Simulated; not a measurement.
# Polarisability and absorbance of two-dimensional HgSe (model structure)

Aim: how much light one layer of HgSe (model structure) absorbs, and at which energies. The structure is a model built here, which may or may not match a known phase.

Method: DFT, PBE, plane-wave PAW, default files, scalar-relativistic, independent-particle optical response without local fields.

**1. Starting point**

The cell holds 4 atoms: 2 Hg and 2 Se. Its edges and angles: a = 4.260 Å, b = 4.260 Å, c = 30.002 Å, α = 90.0°, β = 90.0°, γ = 90.0°. All Zn replaced by Hg in a single layer of ZnSe. Vacuum lies along c. The height across the vacuum is the one that the program set for its solve, not the one typed.

**2. Relaxation**

Spectra hang on bond lengths, so the cell is first brought to its minimum.

This step: DFT, PBE, plane-wave PAW, default files, scalar-relativistic, relaxation.

input.yaml reads:

```yaml
crystal:
  lattice:
    - [4.26046778, 0.0, 0.0]
    - [0.0, 4.26046778, 0.0]
    - [0.0, 0.0, 18.9900116]
  atoms:
    - { symbol: Hg, position: [0.0, 0.5, 0.5] }
    - { symbol: Hg, position: [0.5, 0.0, 0.5] }
    - { symbol: Se, position: [0.0, 0.0, 0.41834628] }
    - { symbol: Se, position: [0.5, 0.5, 0.58165372] }
  periodic: [true, true, false]
kpoints:
  mp_grid: { grid: [6, 6, 1] }
scf:
  occupations: { method: fermi_dirac, width: 0.05 }
hamiltonian:
  xc: pbe
  pseudopotentials: { kind: paw }
output:
  forces: true
  stress: true
relax:
  f_tol: 0.02
  max_steps: 50
  cell: {}
```

Started as:

```sh
$ dft run input.yaml --threads 4 --pin off --max-ram 8192MiB --backend cpu --events-out ev --progress --plain --runs-dir out
```

Numbers of over 12 decimals in the logs are rounded to 6 here.

Log:

```text
Warning: crystal.periodic: the lattice vector that does not repeat stood 0.000° off the slab's normal, 18.990 Å along it as the deck builds it. The run solves the slab on a vector along the normal, 30.002 Å long, with every atom where it was (on the deck's vector they left 15.89 Å outside them, and the widest stretch free of ions among them is 1.55 Å). A fractional position that the run reports is one of the run's ce [...]
crystal.periodic: the lattice vector that does not repeat stood 0.000° off the slab's normal, 18.990 Å along it as the deck builds it. The run solves the slab on a vector along the normal, 30.002 Å long, with every atom where it was (on the deck's vector they left 15.89 Å outside them, and the widest stretch free of ions among them is 1.55 Å). A fractional position that the run reports is one of the run's cell, which [...]
Engine: dft, x86_64-unknown-linux-gnu
Pseudopotentials: kind: paw
Pseudopotential: Hg, paw, valence charge 20, recommended cutoff 420 eV (normal), Hg.paw
Pseudopotential: Se, paw, valence charge 16, recommended cutoff 420 eV (normal), Se.paw
Functional definition: PBE
  parameter kappa = 0.804
  parameter beta = 0.066725
  exchange = pbe_x(kappa = kappa, mu = beta*pi^2/3)
  correlation = pbe_c(beta = beta)
Crystal: 4 atoms, lattice volume = 544.592 Å³
Basis set: ecut = 420 eV, 10573 PW (Γ), exchange–correlation on 60×60×432 points (8 copies of the dense FFT grid, shifted against one another)
Bands: 44, of which v1, the nominal top of the filled ones, is band 36 counted from 1 (35 counted from 0)
Symmetry: 16 space group operations
Space group: P4/nmm (ITA 129), of the structure as read, at distance tolerance 8.2e-5 Å
k-points: 10 of 36
Non-local potential: Hg, projectors of the file, l = 0: 3, l = 1: 2, l = 2: 2, l = 3: 1
Non-local potential: Se, projectors of the file, l = 0: 2, l = 1: 2, l = 2: 3, l = 3: 1
PAW form: soft (Blöchl's): semilocal exchange-correlation on the pseudo side does not see the compensation charge
PAW one-centre angular grid: Hg, 590 points (default); XC on 64 Gauss nodes
PAW one-centre angular grid: Se, 590 points (default); XC on 64 Gauss nodes
Initial density: superposition of atomic densities (neutral atoms: chi_scale 0, normalization atom), corrected by the library's trained network
Initial wavefunctions: pseudopotential atomic-orbital guess
Functional: x = pbe(κ = 0.804, μ = 0.219515), c = pbe(β = 0.066725)
SCF iter   1: F=—  HF=-38564.344475 eV  |F-HF|=—  |Δ(HF+E_count)|=         —  Δρ=1.46e-3  dr2=1.87e-2  ethr=1.77e-3  ⟨swp⟩=18.4  Hψ=3013  notcnv=0  defer=5
preconditioner: auto → Resta (q_TF=auto, 1.947 Å⁻¹)  ε∞=1.7  [insulator: Δε(μ)=0.984 eV  Ē_g=11.177 eV  σ=0.050 eV  W_gap=1.00  n_scr=70 (ndim 8)  ℏωp=9.5 eV  f_vac=0.799  D(μ)=0.00/eV (n_scr^D=0)  ε∞_Penn≈1.7  vacuum switching on, ρ_ref=9.1e-3 e/Å³]
SCF iter   2: F=—  HF=-38564.345265 eV  |F-HF|=—  |Δ(HF+E_count)|=   7.90e-4  Δρ=5.99e-4  dr2=2.11e-3  ethr=2.59e-5  ⟨swp⟩=3.5  Hψ=1190  notcnv=0  defer=31
SCF iter   3: F=—  HF=-38564.345098 eV  |F-HF|=—  |Δ(HF+E_count)|=   1.67e-4  Δρ=2.48e-4  dr2=3.64e-4  ethr=2.94e-6  ⟨swp⟩=4.5  Hψ=1016  notcnv=0  defer=31
SCF iter   4: F=—  HF=-38564.345404 eV  |F-HF|=—  |Δ(HF+E_count)|=   3.06e-4  Δρ=5.65e-5  dr2=1.87e-5  ethr=5.05e-7  ⟨swp⟩=3.0  Hψ=701  notcnv=0  defer=31
SCF iter   5: F=—  HF=-38564.345455 eV  |F-HF|=—  |Δ(HF+E_count)|=   5.08e-5  Δρ=2.33e-5  dr2=3.21e-6  ethr=2.60e-8  ⟨swp⟩=3.8  Hψ=1058  notcnv=0  defer=31
SCF iter   6: F=—  HF=-38564.345463 eV  |F-HF|=—  |Δ(HF+E_count)|=   8.27e-6  Δρ=5.08e-6  dr2=2.19e-7  ethr=4.46e-9  ⟨swp⟩=3.0  Hψ=676  notcnv=0  defer=31
SCF iter   7: F=-38564.345464 eV  HF=-38564.345464 eV  |F-HF|=1.90e-8  |Δ(HF+E_count)|=   4.65e-7  Δρ=1.30e-6  dr2=1.07e-8  ethr=1.39e-10  ⟨swp⟩=7.0  Hψ=1856  notcnv=0
SCF 1 converged in 7 iterations: F = -38564.345464 eV  dr2 = 1.07e-8
  greatest PAW one-centre occupation: 1.000 electrons in one spin orbital (limit 2), on the Hg atom at site 1 (counted from 0), in its partial waves of l = 0
relax step   1: F+E_penalty+E_count = -38564.34546394 eV  Δ(F+E_penalty+E_count) = +0.000e0 eV  max|allowed force component| = 2.105e0 eV/Å  Δτ_max = 0.0000 Å  P = +7.474 N/m  Ω = 544.592 Å³  fix = [c, alpha, beta]  reactions: c +0.000 N/m  (7 SCF iters, dr2 threshold 1.00e-7 eV, accepted)
Crystal: 4 atoms, lattice volume = 560.500 Å³
Basis set: ecut = 420 eV, 10973 PW (Γ), exchange–correlation on 60×60×432 points (8 copies of the dense FFT grid, shifted against one another)
Initial density: handed on by an earlier stage of this run
Initial wavefunctions: those handed on with the density
iter 1 solved again at ethr=5.73e-5 eV; its pass at ethr=3.10e-3 eV (dr2=4.12e-2 eV) is discarded
SCF iter   1: F=—  HF=-38564.882496 eV  |F-HF|=—  |Δ(HF+E_count)|=         —  Δρ=2.82e-3  dr2=4.29e-2  ethr=5.73e-5  ⟨swp⟩=3.4  Hψ=2871  notcnv=0
preconditioner: auto → Resta (q_TF=auto, 1.938 Å⁻¹)  ε∞=1.8  [insulator: Δε(μ)=1.087 eV  Ē_g=10.668 eV  σ=0.050 eV  W_gap=1.00  n_scr=70 (ndim 8)  ℏωp=9.4 eV  f_vac=0.788  D(μ)=0.00/eV (n_scr^D=0)  ε∞_Penn≈1.8  vacuum switching on, ρ_ref=8.3e-3 e/Å³]
SCF iter   2: F=—  HF=-38564.874311 eV  |F-HF|=—  |Δ(HF+E_count)|=   8.18e-3  Δρ=1.21e-3  dr2=8.00e-3  ethr=5.73e-5  ⟨swp⟩=2.2  Hψ=700  notcnv=0
SCF iter   3: F=—  HF=-38564.873705 eV  |F-HF|=—  |Δ(HF+E_count)|=   6.06e-4  Δρ=6.19e-4  dr2=1.71e-3  ethr=1.11e-5  ⟨swp⟩=3.6  Hψ=951  notcnv=0
SCF iter   4: F=—  HF=-38564.873892 eV  |F-HF|=—  |Δ(HF+E_count)|=   1.87e-4  Δρ=1.40e-4  dr2=7.15e-5  ethr=2.38e-6  ⟨swp⟩=2.7  Hψ=724  notcnv=0  defer=3
SCF iter   5: F=—  HF=-38564.873907 eV  |F-HF|=—  |Δ(HF+E_count)|=   1.56e-5  Δρ=3.08e-5  dr2=5.22e-6  ethr=9.94e-8  ⟨swp⟩=3.1  Hψ=815  notcnv=0  defer=3
SCF iter   6: F=-38564.873910 eV  HF=-38564.873910 eV  |F-HF|=4.38e-7  |Δ(HF+E_count)|=   2.54e-6  Δρ=6.94e-6  dr2=1.98e-7  ethr=5.56e-10  ⟨swp⟩=5.7  Hψ=2435  notcnv=0
SCF 2 converged in 6 iterations: F = -38564.873910 eV  dr2 = 1.98e-7
relax step   2: F+E_penalty+E_count = -38564.87391044 eV  Δ(F+E_penalty+E_count) = -5.284e-1 eV  max|allowed force component| = 1.267e-2 eV/Å  Δτ_max = 0.1951 Å  P = +2.010 N/m  Ω = 560.500 Å³  energy of the carried Pulay correction = -6.367e-4 eV  fix = [c, alpha, beta]  reactions: c +0.000 N/m  (6 SCF iters, dr2 threshold 4.00e-7 eV, accepted)
Crystal: 4 atoms, lattice volume = 591.110 Å³
Basis set: ecut = 420 eV, 11661 PW (Γ), exchange–correlation on 60×60×432 points (8 copies of the dense FFT grid, shifted against one another)
iter 1 solved again at ethr=2.17e-5 eV; its pass at ethr=3.10e-3 eV (dr2=1.56e-2 eV) is discarded
SCF iter   1: F=—  HF=-38564.969063 eV  |F-HF|=—  |Δ(HF+E_count)|=         —  Δρ=1.29e-3  dr2=1.70e-2  ethr=2.17e-5  ⟨swp⟩=3.9  Hψ=2885  notcnv=0
preconditioner: auto → Resta (q_TF=auto, 1.921 Å⁻¹)  ε∞=1.8  [insulator: Δε(μ)=0.805 eV  Ē_g=10.574 eV  σ=0.050 eV  W_gap=1.00  n_scr=70 (ndim 8)  ℏωp=9.2 eV  f_vac=0.794  D(μ)=0.00/eV (n_scr^D=0)  ε∞_Penn≈1.8  vacuum switching on, ρ_ref=8.1e-3 e/Å³]
SCF iter   2: F=—  HF=-38564.965126 eV  |F-HF|=—  |Δ(HF+E_count)|=   3.94e-3  Δρ=5.73e-4  dr2=2.32e-3  ethr=2.17e-5  ⟨swp⟩=2.3  Hψ=649  notcnv=0
SCF iter   3: F=—  HF=-38564.964726 eV  |F-HF|=—  |Δ(HF+E_count)|=   4.00e-4  Δρ=2.66e-4  dr2=4.34e-4  ethr=3.22e-6  ⟨swp⟩=3.0  Hψ=709  notcnv=0
SCF iter   4: F=—  HF=-38564.964690 eV  |F-HF|=—  |Δ(HF+E_count)|=   3.57e-5  Δρ=6.04e-5  dr2=1.43e-5  ethr=6.03e-7  ⟨swp⟩=3.0  Hψ=762  notcnv=0
SCF iter   5: F=—  HF=-38564.964651 eV  |F-HF|=—  |Δ(HF+E_count)|=   3.86e-5  Δρ=1.54e-5  dr2=1.06e-6  ethr=1.98e-8  ⟨swp⟩=3.4  Hψ=940  notcnv=0
SCF iter   6: F=-38564.964652 eV  HF=-38564.964652 eV  |F-HF|=5.56e-8  |Δ(HF+E_count)|=   8.81e-7  Δρ=2.20e-6  dr2=1.78e-8  ethr=5.56e-10  ⟨swp⟩=6.8  Hψ=1952  notcnv=0
SCF 3 converged in 6 iterations: F = -38564.964652 eV  dr2 = 1.78e-8
relax step   3: F+E_penalty+E_count = -38564.96465242 eV  Δ(F+E_penalty+E_count) = -9.074e-2 eV  max|allowed force component| = 1.070e-2 eV/Å  Δτ_max = 0.0648 Å  P = +0.931 N/m  Ω = 591.110 Å³  energy of the carried Pulay correction = -1.812e-3 eV  fix = [c, alpha, beta]  reactions: c +0.000 N/m  (6 SCF iters, dr2 threshold 4.00e-7 eV, accepted)
[...]
relax step   4: F+E_penalty+E_count = -38564.99295220 eV  Δ(F+E_penalty+E_count) = -2.830e-2 eV  max|allowed force component| = 5.558e-3 eV/Å  Δτ_max = 0.0518 Å  P = +0.165 N/m  Ω = 617.783 Å³  energy of the carried Pulay correction = -2.785e-3 eV  fix = [c, alpha, beta]  reactions: c +0.000 N/m  (6 SCF iters, dr2 threshold 4.00e-7 eV, accepted)
[...]
relax step   5: F+E_penalty+E_count = -38564.99406761 eV  Δ(F+E_penalty+E_count) = -1.115e-3 eV  max|allowed force component| = 5.263e-3 eV/Å  Δτ_max = 0.0138 Å  P = +0.011 N/m  Ω = 624.422 Å³  energy of the carried Pulay correction = -3.021e-3 eV  fix = [c, alpha, beta]  reactions: c +0.000 N/m  (6 SCF iters, dr2 threshold 3.96e-8 eV, accepted)
Basis set: ecut = 420 eV, 12205 PW (Γ), exchange–correlation on 64×64×432 points (8 copies of the dense FFT grid, shifted against one another)
Initial wavefunctions: pseudopotential atomic-orbital guess (no wavefunctions were taken with the density)
iter 1 solved again at ethr=1.77e-6 eV; its pass at ethr=3.10e-3 eV (dr2=1.28e-3 eV) is discarded
SCF iter   1: F=—  HF=-38564.966408 eV  |F-HF|=—  |Δ(HF+E_count)|=         —  Δρ=4.57e-4  dr2=5.70e-5  ethr=1.77e-6  ⟨swp⟩=4.9  Hψ=4271  notcnv=0
preconditioner: auto → Resta (q_TF=auto, 1.903 Å⁻¹)  ε∞=1.7  [insulator: Δε(μ)=0.498 eV  Ē_g=10.354 eV  σ=0.050 eV  W_gap=0.98  n_scr=70 (ndim 8)  ℏωp=8.9 eV  f_vac=0.799  D(μ)=0.03/eV (n_scr^D=0)  ε∞_Penn≈1.7  vacuum switching on, ρ_ref=7.8e-3 e/Å³]
SCF iter   2: F=—  HF=-38564.986088 eV  |F-HF|=—  |Δ(HF+E_count)|=   1.97e-2  Δρ=2.29e-4  dr2=1.11e-5  ethr=7.92e-8  ⟨swp⟩=3.8  Hψ=957  notcnv=0
SCF iter   3: F=—  HF=-38564.993699 eV  |F-HF|=—  |Δ(HF+E_count)|=   7.61e-3  Δρ=9.95e-5  dr2=3.97e-6  ethr=1.54e-8  ⟨swp⟩=3.9  Hψ=897  notcnv=0
SCF iter   4: F=—  HF=-38564.996302 eV  |F-HF|=—  |Δ(HF+E_count)|=   2.60e-3  Δρ=1.03e-5  dr2=5.94e-7  ethr=5.51e-9  ⟨swp⟩=3.6  Hψ=923  notcnv=0  defer=1
SCF iter   5: F=—  HF=-38564.996342 eV  |F-HF|=—  |Δ(HF+E_count)|=   4.02e-5  Δρ=3.05e-6  dr2=1.16e-7  ethr=8.25e-10  ⟨swp⟩=3.3  Hψ=794  notcnv=0  defer=1
SCF iter   6: F=—  HF=-38564.996345 eV  |F-HF|=—  |Δ(HF+E_count)|=   3.29e-6  Δρ=6.95e-7  dr2=3.53e-9  ethr=1.62e-10  ⟨swp⟩=3.0  Hψ=717  notcnv=0  defer=1
SCF iter   7: F=—  HF=-38564.996346 eV  |F-HF|=—  |Δ(HF+E_count)|=   4.52e-7  Δρ=2.82e-7  dr2=5.13e-10  ethr=4.91e-12  ⟨swp⟩=3.4  Hψ=931  notcnv=0  defer=1
SCF iter   8: F=—  HF=-38564.996346 eV  |F-HF|=—  |Δ(HF+E_count)|=   4.77e-8  Δρ=5.82e-8  dr2=2.80e-11  ethr=1.00e-12  ⟨swp⟩=3.1  Hψ=755  notcnv=0  defer=1
SCF iter   9: F=-38564.996346 eV  HF=-38564.996346 eV  |F-HF|=7.64e-10  |Δ(HF+E_count)|=  4.44e-10  Δρ=1.08e-8  dr2=1.09e-12  ethr=1.00e-12  ⟨swp⟩=8.7  Hψ=2292  notcnv=0
SCF 6 converged in 9 iterations: F = -38564.996346 eV  dr2 = 1.09e-12
relax step   6: F+E_penalty+E_count = -38564.99634575 eV  Δ(F+E_penalty+E_count) = -2.278e-3 eV  max|allowed force component| = 5.863e-3 eV/Å  Δτ_max = 0.0000 Å  P = +0.013 N/m  Ω = 624.422 Å³  fix = [c, alpha, beta]  reactions: c +0.000 N/m  stress off target by 1.32e-2 N/m on what of the cell is left free  SCF on the basis re-selected at this cell (its energy is not comparable with the rows above)  (9 SCF iters)
basis re-selected at this cell: Δ(F+E_penalty+E_count) = -2.278e-3 eV, ΔP = +0.002 N/m vs the last step (what re-selecting the basis moved, of the pressure what is left beyond the Pulay correction that the steps carried, after the strain that the cell walked since its last selection, with what the two solves' SCF thresholds leave and, on support functions, any second-order correction that the steps lacked; it is no measure of the basis error at this ecutwfc). The dense FFT grid was sized anew with the basis: this SCF ran on 32×32×216 points, the steps before it on 30×30×216, so part of this shift can come from that change (see relax.cell in the input reference). [rest of the remark cut]
SCF converged after 9 iterations
Free energy (F): -38564.996346 eV
Harris-Foulkes:  -38564.996346 eV  (|F-HF|=7.64e-10)
Internal energy: -38564.995891 eV  (E = F + TS)
E sigma→0 (E₀):  -38564.996118 eV
Entropy (-TS):   -0.000455 eV (-0.114 meV/atom)
Fermi energy:    -5.545311 eV
--- Per-component energies (eV) ---
  E_band       = -2757.805092
  E_kinetic    = 1439.317382
  E_local      = -149990.725180  (includes V_loc(G=0)·N_el)
  E_nonlocal   = -1043.584855
  E_hartree    = 73999.229469
  E_xc         = -646.153996
  E_vxc        = -716.709513  (∫ρ·V_xc dr)
  E_paw        = -23711.925926  (= ΣΔE_a)
  E_vpaw       = -444.562312  (= ΣTr[D̂ρ^β])
  E_aug_tail   = 0.000696  (compensation charges beyond the density's cutoff)
  E_ewald      = 61388.846519
  E_smearing   = -0.000455  (= −TS)
  E_closure    = 0.000000  (closes the sum)
  Σ components = -38564.996346   (vs F -38564.996346, Δ=0.00e0)
--- Forces (eV/Å), atoms counted from 1 ---
  atom   1  Hg     0.00000000     0.00000000    -0.00000000
  atom   2  Hg     0.00000000     0.00000000     0.00000000
  atom   3  Se     0.00000000     0.00000000     0.00586334
  atom   4  Se     0.00000000     0.00000000    -0.00586334
  max |Σ_I F_I| component: 0.00e0 eV/Å
--- 2D stress c σ (N/m, compression-positive) ---
        0.013210       0.000000       0.000000
        0.000000       0.013210       0.000000
        0.000000       0.000000       0.000000
  P = ½ c Tr σ = 0.0132 N/m
--- Relaxed structure (5 steps of the walk, 5 accepted, 1 SCFs on fresh bases) ---
  F+E_penalty+E_count = -38564.99634575 eV   max|allowed force component| = 5.863e-3 eV/Å   (the final SCF, on the basis selected at the relaxed cell)
  cell:  # Å, volume = 624.4216 Å³
    - [4.562058, 0.0, 0.0]
    - [0.0, 4.562058, 0.0]
    - [0.0, 0.0, 30.002420]
  atoms:
    - { symbol: Hg, position: [0, 0.5, 0.316475] }
    - { symbol: Hg, position: [0.5, 0, 0.316475] }
    - { symbol: Se, position: [0, 0, 0.262635] }
    - { symbol: Se, position: [0.5, 0.5, 0.370314] }
```

Wall time 14 s (4 threads of Intel Xeon Platinum 8559C (Emerald Rapids), shared host); peak memory 1.1 GiB.

With the open boundary the program solves in a cell lengthened to 30.0 Å along the normal; volumes below are of that cell.

Relaxation path:

```csv
step,energy less that of the first step (eV),largest force component (eV/Å),volume (Å³)
1,0.0000,2.1055,544.59
2,-0.5284,0.0127,560.50
3,-0.6192,0.0107,591.11
4,-0.6475,0.0056,617.78
5,-0.6486,0.0053,624.42
6*,-0.6509,0.0059,624.42
```

Relaxation steps marked * repeat the geometry before them on a plane-wave basis chosen anew for their cell, so energy and pressure can jump there.

Forces are held to the 16 operations that the run works with; a distortion that breaks them can't arise in this run.

```csv
cell as run,before,after,change
a (Å),4.260,4.562,+7.1 %
b (Å),4.260,4.562,+7.1 %
```

The atoms that moved most (Å, along periodic axes as changes of fractional coordinates times the final cell, across vacuum about the mean position):

```
atom     dx     dy      dz  length
 Se3  0.000  0.000  -0.065   0.065
 Se4  0.000  0.000   0.065   0.065
```

The relaxed structure:

```xyz
4
Lattice="4.5621 0.0000 0.0000 0.0000 4.5621 0.0000 0.0000 0.0000 30.0024" Properties=species:S:1:pos:R:3
Hg    0.0000    2.2810    9.4950
Hg    2.2810    0.0000    9.4950
Se    0.0000    0.0000    7.8797
Se    2.2810    2.2810   11.1103
```

The relaxation ends with a largest force component of 0.0059 eV/Å.

(Part 1 of 2 ends here.)

[Logs are printed without paths, hosts, clocks, repeated set-up lines and the standing remarks that a program may print on its own settings, such as how far it seeks lower states.]

[Hosts, paths, dates, database ids (printed as entryN), source tags and the programs' standing remarks are cut or masked in the printed files.]
